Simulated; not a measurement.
# Br_O in CaO (Fm-3m), charge −1, part 2 of 2

One charge state (−1) of a substitutional impurity in CaO (Fm-3m), run in a cell of 54 host atoms with 1 O taken out and 1 Br put in.

Plane-wave PAW DFT, r2SCAN; relaxation and single points of a defect supercell at fixed charge in a uniform background.

So far: Starting point; Geometry, r2SCAN.

## Step 3: Levels and charges at this geometry

Level of this step: plane-wave PAW DFT, r2SCAN; single point of a charged defect supercell on the structure relaxed with r2SCAN; PAW set soft_1.

Defect states can disperse in a cell of this size, so the energy is taken again at a 2×2×2 shifted mesh, on the relaxed structure. This run also reports how far each state near the gap is spread.

The sampling is now a 2×2×2 shifted mesh.

Contents of qm1.point/input.yaml:

```yaml
crystal:
  checkpoint: "../qm1.relax.run"
  host: checkpoint
total_charge: -1
basis:
  ecutwfc: 500
  xc_grid: 2
hamiltonian:
  xc: r2scan
  pseudopotentials: { kind: paw, paw: { folder: soft_1 } }
kpoints:
  mp_grid: { grid: [2, 2, 2], shift: [0.5, 0.5, 0.5] }
scf:
  occupations: { method: fermi_dirac, width: 0.01 }
  max_iter: 80
output:
  forces: true
  eigenvalues: true
  charged_corrections:
    epsilon: 3.85
    static_epsilon: 16.67
    defect_position: [0.5, 0.5, 0.5]
  eigenstates: { localisation: true }
  populations: true
  band_densities: [{ bands: [v1, v1] }, { bands: [c1, c1] }]
  write_density: true
  write_potential: true
  volumetric_format: npy
  elf: true
checkpoint:
  read: "../qm1.relax.run"
  write: "../qm1.point.run"
  compress: false
  write_wavefunctions: false
  write_every: 100000
```

On the command line:

```sh
$ dft run input.yaml --threads 4 --pin off --max-ram 7536MiB --backend cpu --events-out ev --progress --plain --runs-dir out
```

Numbers of over 12 decimals in the logs are rounded to 6 here.

Output:

```text
[...]
crystal.checkpoint: the structure is that of <dir>, a `relax` run, at its step 13: its result, under r2scan at a charge of -1 e; 54 atoms read, 0 with a starting moment; crystal.structure_sha256 for this input is
[...]
Crystal: 54 atoms, lattice volume = 744.345 Å³
Basis set: ecut = 500 eV, 18883 PW (Γ), exchange–correlation on 150×150×150 points (8 copies of the dense FFT grid, shifted against one another)
Bands: 271, of which v1, the nominal top of the filled ones, is band 217 counted from 1 (216 counted from 0)
Symmetry: 1 space group operations
[...]
k-points: 4 of 8 (time reversal used)
[...]
Stability of the state it starts from, as read at its close in the unpolarized treatment: not read negative (Ritz values of 1 − χ₀K, real part plus size of imaginary part, from 1.0 to 1.5, by its mixing steps under no symmetry)
[...]
SCF iter   7: F=-66848.865980 eV  HF=-66848.865980 eV  |F-HF|=1.06e-9  |Δ(HF+E_count)|=   1.09e-7  Δρ=3.35e-6  dr2=5.49e-8  dr2_τ=9.32e-9  ethr=2.30e-11  ⟨swp⟩=18.8  Hψ=8459  notcnv=0
SCF 1 converged in 7 iterations: F = -66848.865980 eV  dr2 = 5.49e-8
[...]
SCF converged after 7 iterations
Free energy (F): -66848.865980 eV
[...]
Internal energy: -66848.863571 eV  (E = F + TS)
E sigma→0 (E₀):  -66848.864775 eV
Entropy (-TS):   -0.002409 eV (-0.045 meV/atom)
Fermi energy:    12.200945 eV
[...]
--- Forces (eV/Å), atoms counted from 1 ---
  atom   1  Ca     0.00064228    -0.00072235     0.00058221
  atom   2  O     -0.00142575     0.00067879     0.00390488
  [... 19 atoms left out ...]
  atom  22  O      0.04511742     0.06956370    -0.08249871
  [... 3 atoms left out ...]
  atom  26  O     -0.07327805     0.03701781     0.06619485
  [... 1 atom left out ...]
  atom  28  Br     0.00141931     0.00015759     0.00055897
  atom  29  Ca     0.06504989    -0.13566054     0.06409206
  [... 3 atoms left out ...]
  atom  33  Ca    -0.12193561     0.06980479     0.05118573
  [... 1 atom left out ...]
  atom  35  Ca    -0.04350281     0.12446260    -0.06166614
  [... 8 atoms left out ...]
  atom  44  O     -0.00900984    -0.00736815     0.01817538
  atom  45  Ca     0.04635340     0.06268602    -0.12537727
  [... 1 atom left out ...]
  atom  47  Ca    -0.06256874    -0.06815234     0.13416604
  [... 3 atoms left out ...]
  atom  51  Ca     0.12393366    -0.05218178    -0.06558775
  [... 3 atoms left out ...]
  max |Σ_I F_I| component: 6.75e-2 eV/Å
--- Charged-cell corrections in eV (Makov–Payne, q = -1.000 e, ε = 3.850 of the electrons, 16.670 with the ions) ---
[...]
E_corr1          = +0.595995  (monopole, q²α_M/2εL)
  F Makov-Payne    = n/a  (the rows are of the electrons' constant alone; dft place-levels tells what screens the charge)
[...]
--- Band table (eV) ---
[...]
[... further k-points left out ...]
--- Löwdin populations: 54 sites ---
  site symbol       q [e]
     0     Ca      8.3231
     1      O      7.3648
  [... 19 atoms left out ...]
    21      O      7.3650
  [... 3 atoms left out ...]
    25      O      7.3650
  [... 1 atom left out ...]
    27     Br      7.5932
    28     Ca      8.3342
  [... 3 atoms left out ...]
    32     Ca      8.3342
  [... 1 atom left out ...]
    34     Ca      8.3342
  [... 8 atoms left out ...]
    43      O      7.3674
    44     Ca      8.3342
  [... 1 atom left out ...]
    46     Ca      8.3342
  [... 3 atoms left out ...]
    50     Ca      8.3342
  [... 3 atoms left out ...]
  spilling = 0.022651 (of n_electrons = 434.000000)
--- Band densities, each state counted as filled ---
  window                                       electrons  max residual (eV)  cut levels
  bands: [v1, v1]                               2.000000             3.4e-9           0
  bands: [c1, c1]                               2.000000             2.8e-5           0
```

Wall time 2.1 min (4 threads of Arm Neoverse V1, shared host); peak memory 4.7 GiB; 7.7 min of CPU time.

In the SCF lines HF is the Harris–Foulkes energy and dr2 the Hartree energy of the density residual, in eV; the loop may stop once dr2 is under the threshold and the program's other checks hold. Hψ counts applications of the Hamiltonian.

Under r2SCAN at a 2×2×2 shifted mesh the largest force component on this structure is 0.14 eV/Å, so it isn't at rest in these settings.

From eigenstates.tsv, first k-point; energies on the run's zero. The participation number counts the atoms that a state is spread over, of 54; bands count from 0.

| spin | band | energy (eV) | occupation | participation | largest share on | share |
| --- | --- | --- | --- | --- | --- | --- |
| both | 211 | 7.282 | 2.00 | 19.1 | O54 | 0.10 |
| both | 212 | 7.284 | 2.00 | 18.8 | O54 | 0.10 |
| both | 213 | 7.400 | 2.00 | 23.8 | O54 | 0.06 |
| both | 214 | 7.539 | 2.00 | 25.3 | O54 | 0.06 |
| both | 215 | 7.541 | 2.00 | 25.2 | O54 | 0.06 |
| both | 216 | 12.174 | 1.87 | 45.1 | Ca29 | 0.03 |
| both | 217 | 12.228 | 0.13 | 45.6 | Ca29 | 0.03 |
| both | 218 | 12.303 | 0.00 | 43.3 | Br28 | 0.04 |
| both | 219 | 12.639 | 0.00 | 44.3 | Ca29 | 0.03 |
| both | 220 | 12.670 | 0.00 | 44.7 | Ca33 | 0.03 |
| both | 221 | 12.884 | 0.00 | 43.9 | Ca25 | 0.03 |

Under r2SCAN at the first k-point of a 2×2×2 shifted mesh, the highest filled state is spread over 45 of 54 atoms, and the lowest empty one, 0.05 eV above it, is spread over 46 of 54 atoms.

Valence electrons by atom (Löwdin), nearest atoms first, with the excess over far atoms of the same element, which can also hold differences between inequivalent host sites (the log counts sites from 0):

| atom | distance from the centre (Å) | electrons | excess |
| --- | --- | --- | --- |
| Br28 | 0.01 | 7.593 | - |
| Ca45 | 2.63 | 8.334 | 0.001 |
| Ca33 | 2.64 | 8.334 | 0.001 |
| Ca51 | 2.64 | 8.334 | 0.001 |
| Ca29 | 2.64 | 8.334 | 0.001 |
| Ca47 | 2.64 | 8.334 | 0.001 |
| Ca35 | 2.65 | 8.334 | 0.001 |
| O44 | 3.39 | 7.367 | -0.001 |

Smooth density of the highest filled band in the ac plane at fractional y = 0.500, through the centre, with atoms of O and Br within 0.45 Å of it.

Values in units of 1e-3 Å⁻³, 13 rows by 16 columns, each cell a mean:
```
2.7 1.7 1.4 1.7 2.4 2.0 1.4 1.5 2.3 3.1 2.3 1.6 1.5 1.3 2.2 3.5
2.0 1.0 1.2 0.9 1.5 1.9 0.9 1.3 2.1 1.6 2.2 1.1 0.6 1.2 1.1 2.2
1.8 1.1 1.1 0.6 1.0 2.7 2.1 1.5 1.8 0.7 1.8 2.0 1.0 1.5 0.7 1.1
2.2 2.3 1.4 1.2 1.7 3.5 4.6 2.7 1.2 1.0 2.0 3.4 2.4 1.3 1.3 1.4
2.0 1.6 1.7 2.8 4.1 3.9 4.2 4.0 3.0 2.6 2.2 2.0 2.0 1.7 2.5 2.9
2.1 0.9 1.1 1.4 3.3 4.3 3.3 2.1 2.2 2.8 2.5 1.1 1.0 1.3 1.7 3.0
2.5 1.6 2.5 1.8 1.1 2.8 3.0 1.4 0.9 2.5 3.4 2.1 1.2 2.5 1.5 1.9
2.7 2.6 1.3 0.8 0.9 2.2 2.9 2.7 2.6 2.7 3.8 3.8 1.8 0.9 0.9 1.3
2.1 2.0 1.9 2.1 2.5 2.1 2.0 2.3 3.4 4.1 3.6 3.1 2.1 2.0 3.4 3.3
2.5 0.8 0.8 1.5 3.1 2.7 1.1 0.8 1.4 2.9 3.1 1.5 0.6 1.1 3.3 5.0
2.0 0.7 1.4 1.2 1.3 2.0 1.2 1.9 2.1 0.9 1.9 1.3 0.9 2.2 1.3 2.2
2.3 1.6 1.1 0.7 1.1 2.4 2.3 1.6 1.4 0.8 2.7 4.1 2.2 1.3 1.0 1.5
3.4 3.1 2.0 1.3 1.4 2.4 3.2 2.8 2.1 1.6 2.4 4.5 4.0 1.9 1.7 2.7
```
Columns run along a (10.2 Å), rows up along c (10.2 Å). Atoms in or near the plane, at fractional coordinates: O at (0.17, 0.17), O at (0.17, 0.50), O at (0.16, 0.84), O at (0.50, 0.17), Br at (0.50, 0.50), O at (0.50, 0.83), O at (0.83, 0.17), O at (0.83, 0.50), O at (0.83, 0.83).

Smooth density of the lowest empty band in the ac plane at fractional y = 0.500, through the centre, with atoms of O and Br within 0.45 Å of it.

Values in units of 1e-3 Å⁻³, 13 rows by 16 columns, each cell a mean:
```
1.6 1.0 1.1 2.4 3.9 2.7 0.9 1.0 2.3 3.2 2.4 1.3 1.2 1.3 1.8 2.2
1.3 1.2 3.5 1.9 2.2 2.5 1.1 1.7 2.3 1.7 2.4 1.4 2.4 2.6 0.8 1.6
2.5 1.7 3.0 3.5 1.0 2.1 1.9 1.7 2.8 1.0 1.9 2.1 1.0 3.3 2.2 1.3
3.2 3.6 1.7 1.1 1.4 3.0 4.8 3.4 1.4 0.8 2.1 3.7 2.5 1.5 1.3 1.3
1.7 2.2 1.7 2.4 3.9 3.6 4.2 4.8 2.5 0.9 1.0 1.9 2.1 1.8 2.4 2.1
1.4 0.6 1.3 1.5 4.0 5.2 3.7 2.3 1.4 1.0 1.2 0.8 1.6 1.8 1.9 2.9
2.6 1.4 3.3 2.6 1.5 2.8 2.7 1.0 0.7 2.6 3.9 2.6 1.8 3.8 1.6 1.8
2.8 2.8 1.4 1.0 0.9 0.9 0.9 1.4 2.9 2.8 4.4 5.0 2.5 0.9 0.9 1.0
1.9 2.2 2.0 2.2 2.8 1.7 0.8 1.6 4.1 4.9 3.4 3.1 2.6 2.2 3.3 3.0
2.1 1.0 1.4 1.5 3.2 2.8 1.1 1.2 1.9 3.9 3.6 1.4 1.5 1.6 3.4 4.8
2.0 0.9 4.1 2.1 1.5 2.1 1.4 3.0 2.9 0.9 2.2 1.6 3.4 7.4 2.2 2.3
1.9 1.2 1.0 2.5 1.3 2.1 2.4 1.6 1.7 0.8 2.6 4.2 2.3 3.0 2.7 1.2
2.2 1.9 1.5 1.6 1.6 1.7 2.5 2.7 2.0 1.2 2.1 4.2 3.9 2.0 1.3 1.7
```
Columns run along a (10.2 Å), rows up along c (10.2 Å). Atoms in or near the plane, at fractional coordinates: O at (0.17, 0.17), O at (0.17, 0.50), O at (0.16, 0.84), O at (0.50, 0.17), Br at (0.50, 0.50), O at (0.50, 0.83), O at (0.83, 0.17), O at (0.83, 0.50), O at (0.83, 0.83).

Electrostatic potential energy in the ac plane at fractional y = 0.500, through the centre, with atoms of O and Br within 0.45 Å of it. With pseudopotentials it is smooth inside the atoms' cores, unlike the true potential.

Ten even steps from '0' (-32 eV) to '9' (12 eV), each cell a mean:
```
99999999999999999999999999999
99999999999998999999999999999
99832589999973369999996248999
99930049999982016999995102899
99982128999996213999999411599
99998669999999867999999975799
99999999999999999999999999999
99999999999999999999999999999
99999999999988999999999999999
99999999999854579999999899999
99842599999710016899995237999
99930049999820001799996102799
99982027999961000489999411599
99998669999997311589999976899
99999999999999877889999999999
99999999999999999999999999999
99999999999999999999999999999
99999999999999999999999999999
99942589999973369999995238999
99940049999971016999995102899
99982027999995113999998411599
99998668999999867999999975899
99999999999999999999999999999
99999999999999999999999999999
```
Columns run along a (10.2 Å; values clipped at the 3rd and 97th percentile), rows up along c (10.2 Å). Atoms in or near the plane, at fractional coordinates: O at (0.17, 0.17), O at (0.17, 0.50), O at (0.16, 0.84), O at (0.50, 0.17), Br at (0.50, 0.50), O at (0.50, 0.83), O at (0.83, 0.17), O at (0.83, 0.50), O at (0.83, 0.83).

From the caveats of place-levels on the r2SCAN run of this state at a 2×2×2 shifted mesh, each cut to its opening words:

- charge −1: it parts from the run at its places by a charge that spreads by about 3.7 Å along one vector (1.4 Å or more is wide), by its potential at epsilon 3.85, taken [...]
- charge −1: a band-filling correction moves a carrier to the host's band edge, which changes its energy by -0.154 eV
- charge −1: its alignment with the host at atomic sites is doubtful: the cell is too small to show whether the defect's potential has decayed: take a larger one
- charge −1: the host's ions (past the first shell or, of a walk that freed a part, those that it held) aren't shown at rest: they stand up to 0.059 Å off their sites, 0.43 [...]

## Step 4: Results

| Item | Value |
| --- | --- |
| charge | −1 |
| total moment | none, the run has no spin polarisation |
| energy gained in the first finished relaxation of this state as set up | 3.79 eV, from the randomly displaced start |
| largest displacement from the ideal sites | 0.24 Å |
| neighbours of Br28 | Ca 2.64, Ca 2.64, Ca 2.64, Ca 2.64, Ca 2.64, Ca 2.64 Å |
| move of Br28 off its site | 0.00 Å |
| highest filled state at the first k-point | spread over 45 of 54 atoms |
| lowest empty state at the first k-point | 0.05 eV above it, spread over 46 of 54 atoms |

**Reading.** At charge −1 the cell relaxes by 3.79 eV from its start (a figure that depends in part on that start) in its first finished relaxation; after the last one (r2SCAN) atoms stand up to 0.24 Å from the ideal sites; at the first k-point the highest filled state is spread over 45 of 54 atoms and the lowest empty one lies 0.05 eV above it. place-levels (r2SCAN) holds charge −1 at 0 μB (lowest) and 2 μB (0.34 eV over the lowest), and puts (0/−1) at 4.25 eV (with band filling) above the valence top, with a gap of 4.20 eV. The energy fell by 3.791 eV from the randomly displaced start; against the sites as typed, Ca33 ends farthest off, by 0.24 Å, once the mean shift is taken out. Against a neutral run at the same places, place-levels reads the difference in charge as wide (3.66 Å where it is widest against the cell, wide from 1.44 Å); the carrier so read can be that of either run. Under r2SCAN at a 2×2×2 shifted mesh, the place-levels run that reads this state adds a band-filling term of -0.15 eV, which it does where it finds carriers beyond a band edge of the host. Keep in mind: r2SCAN makes the gap too small and tends to spread out bound carriers; force components of up to 0.14 eV/Å remain in a run at the final settings.

[Logs are printed without paths, hosts, clocks, repeated set-up lines and the standing remarks that a program may print on its own settings, such as how far it seeks lower states.]

[Hosts, paths, dates, database ids (printed as entryN), source tags and the programs' standing remarks are cut or masked in the printed files.]

[A defect's name tells the site on which it was built; relaxed atoms can leave that site.]

[For some hosts the program warned that the k-mesh of the response run may be too coarse for force constants and the static dielectric constant; such warnings are not shown here.]
